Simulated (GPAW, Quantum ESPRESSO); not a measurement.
# ZnNi (Pm-3m): the Ni K absorption edge, part 3 of 4

Do two independent programs agree on the Ni K edge of ZnNi (Pm-3m)? The same cell and functional are run with XSpectra and with GPAW.

Quantum ESPRESSO 7.5 and GPAW 26.7.0; core-hole supercells, plane-wave PAW LDA.

So far. Step 7 (Spectrum with XCH, Ni atom 2 (Quantum ESPRESSO)): The total-energy difference is 8343.80 eV. One term is added: -28.76 eV, since the hole is spin-paired here and a spin-polarised one costs that much less in the free atom (computed apart). The photon energy is then 8315.04 eV. The tabulated edge of the element is 8333 eV. The functional leaves an error in such absolute values: in the free atom LDA prices this hole 17.6 eV below PBE (computed apart), and PBE is itself good to a few eV.

The database entry behind the starting cell is an old determination (1936), so it need not match the best structure at ambient conditions.

## 8. Quadrupole spectrum with XCH, Ni atom 2 (Quantum ESPRESSO)

Level of this step: X-ray absorption near-edge structure, plane-wave PAW LDA, one-electron final states by a Lanczos continued fraction (Quantum ESPRESSO).

Pre-edge features of transition metals can come from s→d transitions, which the dipole operator misses, so the quadrupole term is computed on the same field.

Changed against the first core-hole run: operator from dipole to quadrupole.

File xspectra.in:

```
&input_xspectra
   calculation='xanes_quadrupole', edge='K'
   prefix='x', outdir='tmp', xiabs=2, xe0=12.3858
   xonly_plot=.false., x_save_file='xanes.sav'
   xniter=3000, xcheck_conv=20, xerror=0.005
   xcoordcrys=.false., xepsilon(1)=1, xepsilon(2)=0, xepsilon(3)=0
   xkvec(1)=0, xkvec(2)=1, xkvec(3)=0
/
&plot
   xnepoint=126, xemin=-8, xemax=22, terminator=.true., cut_occ_states=.true.
   xgamma=0.72
/
&pseudos
   filecore='../Ni.wfc'
/
&cut_occ
   cut_desmooth=0.1, cut_stepl=0.05, cut_stepu=0.05, cut_ierror=1e-5
/
4 4 4 0 0 0
```

The run is started by

```console
$ OMP_NUM_THREADS=1 mpirun --oversubscribe --bind-to none -np 4 xspectra.x -nk 4 -in xspectra.in > xspectra.out
```

Numbers of over 12 decimals in the logs are rounded to 6 here.

Log:

```text
     [... banner and references ...]
Reading input_file

     calculation: xanes_qyadrupole

     xepsilon  [cartesian coordinates]:   1.000000   0.000000   0.000000

     xonly_plot: FALSE
        => complete calculation: Lanczos + spectrum plot

     filecore (core-wavefunction file): ../Ni.wfc

     main plot parameters:
        cut_occ_states: TRUE
        gamma_mode:  constant
        -> using xgamma [eV]:  0.72
        xemin [eV]:  -8.00
        xemax [eV]:  22.00
        xnepoint:  126
        xe0 [eV]:  12.385800 (energy zero read in input file)

[...]
Results of STEP 1 successfully written in x_save_file
     x_save_file name:
     ->  xanes.sav
     x_save_file version:  2

     ... End STEP 1 ...

     ... Begin STEP 2 ...

     The spectrum is calculated using the following parameters:
        xe0 [eV]:   12.3858
        the occupied states are elimintate from the spectrum
        xemin [eV]:  -8.00
        xemax [eV]:  22.00
        xnepoint:  126
        constant broadening parameter [eV]:    0.720
        Core level energy [eV]:  -8333.
         (from electron binding energy of neutral atoms in X-ray data booklet)

     Cross-section successfully written in xanes.dat

     ... End STEP 2 ...

                                END JOB XSpectra
```

It took 2.5 min on 4 MPI ranks of Arm Neoverse V2, shared host; peak memory 0.18 GiB; 10 min of CPU time.

Dipole and quadrupole parts on one scale (eps x, k y):

| E (eV) | dipole | quadrupole × 20 |
| --- | --- | --- |
| -3.0 | 0.05 | 0.00 |
| -2.0 | 0.07 | 0.01 |
| -1.0 | 0.11 | 0.01 |
| 0.0 | 0.26 | 0.02 |
| 1.0 | 0.39 | 0.04 |
| 2.0 | 0.42 | 0.04 |
| 3.0 | 0.41 | 0.05 |
| 4.0 | 0.49 | 0.07 |
| 5.0 | 0.68 | 0.06 |
| 6.0 | 0.74 | 0.05 |
| 7.0 | 0.84 | 0.06 |
| 8.0 | 0.91 | 0.05 |
| 9.0 | 0.95 | 0.05 |
| 10.0 | 0.99 | 0.05 |
| 11.0 | 1.04 | 0.03 |
| 12.0 | 1.01 | 0.03 |
| 13.0 | 1.23 | 0.03 |
| 14.0 | 1.32 | 0.02 |
| 15.0 | 1.39 | 0.02 |
| 16.0 | 1.82 | 0.02 |
| 17.0 | 1.85 | 0.02 |
| 18.0 | 1.45 | 0.01 |
| 19.0 | 1.35 | 0.01 |
| 20.0 | 1.17 | 0.02 |
| 21.0 | 1.10 | 0.02 |
| 22.0 | 0.94 | 0.03 |

## 9. Ground state of the crystal (GPAW)

The second program starts from its own ground state, on the same cell and functional.

File scf.py:

```python
import numpy as np
from ase import Atoms
from ase.parallel import parprint, paropen
from gpaw import GPAW, PW, FermiDirac, Mixer, MixerDif, setup_paths
from gpaw.test import gen
setup_paths.insert(0, '.')
gen('Ni', name='nch1s', xcname='LDA', corehole=(1, 0, 0), write_xml=True)
from gpaw.mpi import world
world.barrier()

atoms = Atoms('ZnNi',
    cell=[[2.9083, 0, 0],
     [0, 2.9083, 0],
     [0, 0, 2.9083]],
    scaled_positions=[[0.5, 0.5, 0.5],
     [0, 0, 0]],
    magmoms=[0.0, 2.0],
    pbc=True)
atoms.calc = calc = GPAW(legacy_gpaw=True, mode=PW(500), xc='LDA', setups={1: 'nch1s'},
    kpts={'size': (9, 9, 9), 'gamma': True}, occupations=FermiDirac(0.05),
    charge=0, mixer=MixerDif(0.05, 8, 50), maxiter=150,
    convergence={'density': 0.0001}, txt='scf.txt')
energy = atoms.get_potential_energy() + calc.get_reference_energy()
ef = calc.get_fermi_level()
out = dict(energy=energy, fermi=ef, forces=atoms.get_forces().tolist(), magmoms=atoms.get_magnetic_moments().tolist())
parprint(f'all-electron energy {energy:.4f} eV, Fermi level {ef:.4f} eV')
ev = np.array([[calc.get_eigenvalues(k, s) for k in range(len(calc.get_ibz_k_points()))] for s in range(calc.get_number_of_spins())])
out['homo'], out['lumo'], out['counts'] = ev[ev < ef].max(), ev[ev > ef].min(), sorted(set((ev < ef).sum((0, 2)).tolist()))
out['filled'] = (ev[:, 0] < ef).sum(1).tolist()
import json
with paropen('out.json', 'w') as f:
    json.dump(out, f)
```

The run is started by

```console
$ OMP_NUM_THREADS=1 mpirun -n 4 gpaw python scf.py
```

Log:

```text
Input parameters:
  convergence: {density: 0.0001}
  kpts: {gamma: True,
         size: (9, 9, 9)}
  maxiter: 150
  mixer: {backend: pulay,
          beta: 0.05,
          method: difference,
          nmaxold: 8,
          weight: 50}
  mode: {ecut: 500.0,
         name: pw}
  occupations: {fixmagmom: False,
                name: fermi-dirac,
                width: 0.05}
  setups: {1: nch1s}

Initialize ...

[...]
*s    :     0.784720
3p(6) :    -2.618967     0.052480
4p(0) :    -0.049170     1.003908
3d(8) :    -0.335915     0.225674
*d    :     0.664085
--------------------------------

Diagonalizing with gridspacing h=0.050

state   all-electron     PAW
-------------------------------
4s:      -0.215280    -0.215531
3p:      -2.618967    -2.619713
3d:      -0.335915    -0.336667
*f:                    0.071842
-------------------------------
all-electron energy -90099.3299 eV, Fermi level 7.2871 eV
[key lines of the parts left out:]
Converged after 17 iterations.
Dipole moment: (-0.000000, -0.000000, -0.000000) |e|*Ang
Free energy:    -10.838583
Fermi level: 7.28707
```

The mesh shows no gap, so the system is treated as a metal and the core electron is put at the Fermi level (neutral cell).

## 10. Spectrum without a core hole, Ni atom 2 (GPAW)

Without a hole the spectrum is the empty density of states of the right symmetry on the absorber, weighted by matrix elements. It needs only the small cell and serves as the baseline. The data set with a hole of occupation 0 only carries the core orbital.

File xas.py:

```python
import numpy as np
from ase import Atoms
from ase.parallel import parprint, paropen
from gpaw import GPAW, PW, FermiDirac, Mixer, MixerDif, setup_paths
from gpaw.test import gen
setup_paths.insert(0, '.')
gen('Ni', name='nch1s', xcname='LDA', corehole=(1, 0, 0), write_xml=True)
from gpaw.mpi import world
world.barrier()

atoms = Atoms('ZnNi',
    cell=[[2.9083, 0, 0],
     [0, 2.9083, 0],
     [0, 0, 2.9083]],
    scaled_positions=[[0.5, 0.5, 0.5],
     [0, 0, 0]],
    magmoms=[0.0, 2.0],
    pbc=True)
atoms.calc = calc = GPAW(legacy_gpaw=True, mode=PW(500), xc='LDA', setups={1: 'nch1s'},
    kpts={'size': (12, 12, 12), 'gamma': True}, occupations=FermiDirac(0.1),
    charge=0, mixer=MixerDif(0.05, 8, 50), maxiter=150,
    convergence={'density': 0.0001}, txt='scf.txt')
energy = atoms.get_potential_energy() + calc.get_reference_energy()
ef = calc.get_fermi_level()
out = dict(energy=energy, fermi=ef, forces=atoms.get_forces().tolist(), magmoms=atoms.get_magnetic_moments().tolist())
parprint(f'all-electron energy {energy:.4f} eV, Fermi level {ef:.4f} eV')
ev = np.array([[calc.get_eigenvalues(k, s) for k in range(len(calc.get_ibz_k_points()))] for s in range(calc.get_number_of_spins())])
out['homo'], out['lumo'], out['counts'] = ev[ev < ef].max(), ev[ev > ef].min(), sorted(set((ev < ef).sum((0, 2)).tolist()))
out['filled'] = (ev[:, 0] < ef).sum(1).tolist()

from ase.units import Ha
from gpaw.xas import dipole_matrix_elements
nb = int(calc.get_number_of_electrons() / 2) + 23
top = nb
nscf = calc.fixed_density(kpts={'size': (11, 11, 11), 'gamma': True},
    convergence={'eigenstates': 1.0}, txt='nscf.txt')
nscf.diagonalize_full_hamiltonian(nbands=nb)
cell = atoms.cell.array
ops = [cell.T @ U.T @ np.linalg.inv(cell.T) for U in nscf.wfs.kd.symmetry.op_scc]
E = np.arange(-25, 34, 0.1)
fwhm = np.interp(E, [4, 25], [1.44, 3.5])
Y, X, zero, highest = 0, 0, 1e9, 1e9
for spin in range(nscf.get_number_of_spins()):
    wfs = nscf.wfs
    A = dipole_matrix_elements(wfs.setups[1])
    eps = np.zeros((wfs.kd.nibzkpts, nb))
    d = np.zeros((3, A.shape[1], wfs.kd.nibzkpts, nb), complex)
    for kpt in wfs.kpt_u:
        if kpt.s == spin and 1 in kpt.P_ani:
            eps[kpt.k] = kpt.eps_n * Ha
            d[:, :, kpt.k] = (kpt.weight * wfs.nspins / 2) ** 0.5 * np.inner(A, kpt.P_ani[1])
    world.sum(eps)
    world.sum(d)
    T = np.einsum('amkn,bmkn->abkn', d, d.conj()).real
    T = sum(np.einsum('ai,ijkn,bj->abkn', R, T, R) for R in ops) / len(ops)
    empty = eps > ef
    zero, highest = min(zero, eps[empty].min()), min(highest, eps[:, top - 1].min())
    lines = [(eps, T, empty)] if spin == 0 else lines + [(eps, T, empty)]
for eps, T, empty in lines:
    f = np.einsum('aakn->akn', T).reshape(3, -1)
    x = eps.ravel() - zero
    w = np.interp(x, E, fwhm) / 2.35482
    g = np.exp(-0.5 * ((E[:, None] - x) / w) ** 2) / (w * (2 * np.pi) ** 0.5)
    Y = Y + (f * empty.ravel()) @ g.T
    X = X + (f * ~empty.ravel()) @ g.T
out.update(E=E.round(2).tolist(), xas=Y.tolist(), xes=X.tolist(), zero=zero, valid=highest - zero, nk=len(eps), nb=nb)
for i in range(0, len(E), 10):
    parprint(f'{E[i]:7.2f}', *(f'{v:10.3e}' for v in Y[:, i]))
import json
with paropen('out.json', 'w') as f:
    json.dump(out, f)
```

The run is started by

```console
$ OMP_NUM_THREADS=1 mpirun -n 4 gpaw python xas.py
```

Log:

```text
Input parameters:
  convergence: {density: 0.0001}
  kpts: {gamma: True,
         size: (12, 12, 12)}
  maxiter: 150
  mixer: {backend: pulay,
          beta: 0.05,
          method: difference,
          nmaxold: 8,
          weight: 50}
  mode: {ecut: 500.0,
         name: pw}
  occupations: {fixmagmom: False,
                name: fermi-dirac,
                width: 0.1}
  setups: {1: nch1s}

Initialize ...

[...]
4s:      -0.215280    -0.215531
3p:      -2.618967    -2.619713
3d:      -0.335915    -0.336667
*f:                    0.071842
-------------------------------
all-electron energy -90099.3391 eV, Fermi level 7.3006 eV
 -25.00 3.686e-254 3.686e-254 3.686e-254
 -24.00 2.105e-244 2.105e-244 2.105e-244
 -23.00 7.664e-235 7.664e-235 7.664e-235
 -22.00 1.780e-225 1.780e-225 1.780e-225
[...]
32.00  3.796e-07  3.796e-07  3.796e-07
  33.00  4.033e-07  4.033e-07  4.033e-07
[key lines of the parts left out:]
Converged after 22 iterations.
Dipole moment: (-0.000000, -0.000000, 0.000000) |e|*Ang
Free energy:    -10.858499
Fermi level: 7.30055
```

The Ni K spectrum, Ni atom 2, no core hole (energy from the lowest empty level; intensity scaled to a mean of 1 over the first 20 eV):

| E (eV) | intensity |
| --- | --- |
| -2.00 | 0.00 |
| -1.25 | 0.01 |
| -0.50 | 0.12 |
| 0.25 | 0.38 |
| 1.00 | 0.53 |
| 1.75 | 0.53 |
| 2.50 | 0.44 |
| 3.25 | 0.38 |
| 4.00 | 0.52 |
| 4.75 | 0.65 |
| 5.50 | 0.77 |
| 6.25 | 0.84 |
| 7.00 | 0.90 |
| 7.75 | 0.94 |
| 8.50 | 0.94 |
| 9.25 | 0.97 |
| 10.00 | 0.99 |
| 10.75 | 0.98 |
| 11.50 | 0.99 |
| 12.25 | 1.03 |
| 13.00 | 1.08 |
| 13.75 | 1.19 |
| 14.50 | 1.34 |
| 15.25 | 1.49 |
| 16.00 | 1.64 |
| 16.75 | 1.72 |
| 17.50 | 1.68 |
| 18.25 | 1.54 |
| 19.00 | 1.32 |
| 19.75 | 1.09 |
| 20.50 | 0.93 |
| 21.25 | 0.85 |
| 22.00 | 0.82 |
| 22.75 | 0.80 |
| 23.50 | 0.81 |
| 24.25 | 0.87 |
| 25.00 | 0.94 |
| 25.75 | 0.99 |
| 26.50 | 1.01 |
| 27.25 | 1.00 |
| 28.00 | 0.98 |
| 28.75 | 0.97 |
| 29.50 | 0.97 |
| 30.25 | 0.98 |
| 31.00 | 1.01 |
| 31.75 | 1.04 |

Main maxima below 30 eV (height): 1.3 eV (0.54), 16.9 eV (1.72) and 26.5 eV (1.01). 

The same matrix elements for filled bands give the Ni K emission of Ni atom 2 (ground-state approximation; energy from the lowest empty level, largest value 1):

| E (eV) | emission |
| --- | --- |
| -24.00 | 0.00 |
| -23.25 | 0.00 |
| -22.50 | 0.00 |
| -21.75 | 0.00 |
| -21.00 | 0.00 |
| -20.25 | 0.00 |
| -19.50 | 0.00 |
| -18.75 | 0.00 |
| -18.00 | 0.00 |
| -17.25 | 0.00 |
| -16.50 | 0.00 |
| -15.75 | 0.00 |
| -15.00 | 0.00 |
| -14.25 | 0.00 |
| -13.50 | 0.00 |
| -12.75 | 0.00 |
| -12.00 | 0.00 |
| -11.25 | 0.00 |
| -10.50 | 0.00 |
| -9.75 | 0.03 |
| -9.00 | 0.11 |
| -8.25 | 0.35 |
| -7.50 | 0.69 |
| -6.75 | 0.61 |
| -6.00 | 0.43 |
| -5.25 | 0.51 |
| -4.50 | 0.61 |
| -3.75 | 0.61 |
| -3.00 | 0.78 |
| -2.25 | 0.99 |
| -1.50 | 0.88 |
| -0.75 | 0.59 |
| 0.00 | 0.30 |
| 0.75 | 0.07 |
| 1.50 | 0.00 |
| 2.25 | 0.00 |
| 3.00 | 0.00 |

Emission maxima: -7.2 eV (0.72) and -2.2 eV (1.00).

## 11. Reference energy of the supercell (GPAW)

Total energies of two programs can't be mixed, so the cell and mesh of GPAW's hole run get a reference energy of their own.

Edit scf.py of step 9 so:

```diff
@@ -10,12 +10,26 @@
 
-atoms = Atoms('ZnNi',
-    cell=[[2.9083, 0, 0],
-     [0, 2.9083, 0],
-     [0, 0, 2.9083]],
-    scaled_positions=[[0.5, 0.5, 0.5],
-     [0, 0, 0]],
-    magmoms=[0.0, 2.0],
+atoms = Atoms('Zn8Ni8',
+    cell=[[5.8166, 0, 0],
+     [0, 5.8166, 0],
+     [0, 0, 5.8166]],
+    scaled_positions=[[0.25, 0.25, 0.25],
+     [0.25, 0.25, 0.75],
+     [0.25, 0.75, 0.25],
+     [0.75, 0.25, 0.25],
+     [0.25, 0.75, 0.75],
+     [0.75, 0.25, 0.75],
+     [0.75, 0.75, 0.25],
+     [0.75, 0.75, 0.75],
+     [0, 0, 0],
+     [0, 0, 0.5],
+     [0, 0.5, 0],
+     [0.5, 0, 0],
+     [0, 0.5, 0.5],
+     [0.5, 0, 0.5],
+     [0.5, 0.5, 0],
+     [0.5, 0.5, 0.5]],
+    magmoms=[0.0, 0.0, 0.0, 0.0, 0.0, 0.0, 0.0, 0.0, 2.0, 2.0, 2.0, 2.0, 2.0, 2.0, 2.0, 2.0],
     pbc=True)
-atoms.calc = calc = GPAW(legacy_gpaw=True, mode=PW(500), xc='LDA', setups={1: 'nch1s'},
-    kpts={'size': (9, 9, 9), 'gamma': True}, occupations=FermiDirac(0.05),
+atoms.calc = calc = GPAW(legacy_gpaw=True, mode=PW(500), xc='LDA', setups={8: 'nch1s'},
+    kpts={'size': (4, 4, 4), 'gamma': True}, occupations=FermiDirac(0.1),
     charge=0, mixer=MixerDif(0.05, 8, 50), maxiter=150,
```

The run is started by

```console
$ OMP_NUM_THREADS=1 mpirun -n 4 gpaw python scf.py
```

Log:

```text
Input parameters:
  convergence: {density: 0.0001}
  kpts: {gamma: True,
         size: (4, 4, 4)}
  maxiter: 150
  mixer: {backend: pulay,
          beta: 0.05,
          method: difference,
          nmaxold: 8,
          weight: 50}
  mode: {ecut: 500.0,
         name: pw}
  occupations: {fixmagmom: False,
                name: fermi-dirac,
                width: 0.1}
  setups: {8: nch1s}

Initialize ...

[...]
*s    :     0.784720
3p(6) :    -2.618967     0.052480
4p(0) :    -0.049170     1.003908
3d(8) :    -0.335915     0.225674
*d    :     0.664085
--------------------------------

Diagonalizing with gridspacing h=0.050

state   all-electron     PAW
-------------------------------
4s:      -0.215280    -0.215531
3p:      -2.618967    -2.619713
3d:      -0.335915    -0.336667
*f:                    0.071842
-------------------------------
all-electron energy -720794.7160 eV, Fermi level 7.2437 eV
[key lines of the parts left out:]
Converged after 21 iterations.
Dipole moment: (0.000000, -0.000000, -0.000000) |e|*Ang
Free energy:    -86.881800
Fermi level: 7.24373
```

Reference energy: -720794.716 eV with the cores included.

[end of part 3 of 4]

[Banner, clock and machine lines of the logs are left out without a mark of their own.]

[Logs are printed without paths, hosts, clocks, repeated set-up lines and the standing remarks that a program may print on its own settings, such as how far it seeks lower states.]

[Hosts, paths, dates, database ids (printed as entryN), source tags and the programs' standing remarks are cut or masked in the printed files.]

[Lists of maxima count a maximum above −3 eV only where it reaches 4 % of the highest in the window and stands out from its surroundings by 2 % of it (1.5 % where it reaches 55 %); shoulders and weaker maxima are passed over, and of the rest the first, up to two pre-edge ones and the few strongest are named.]
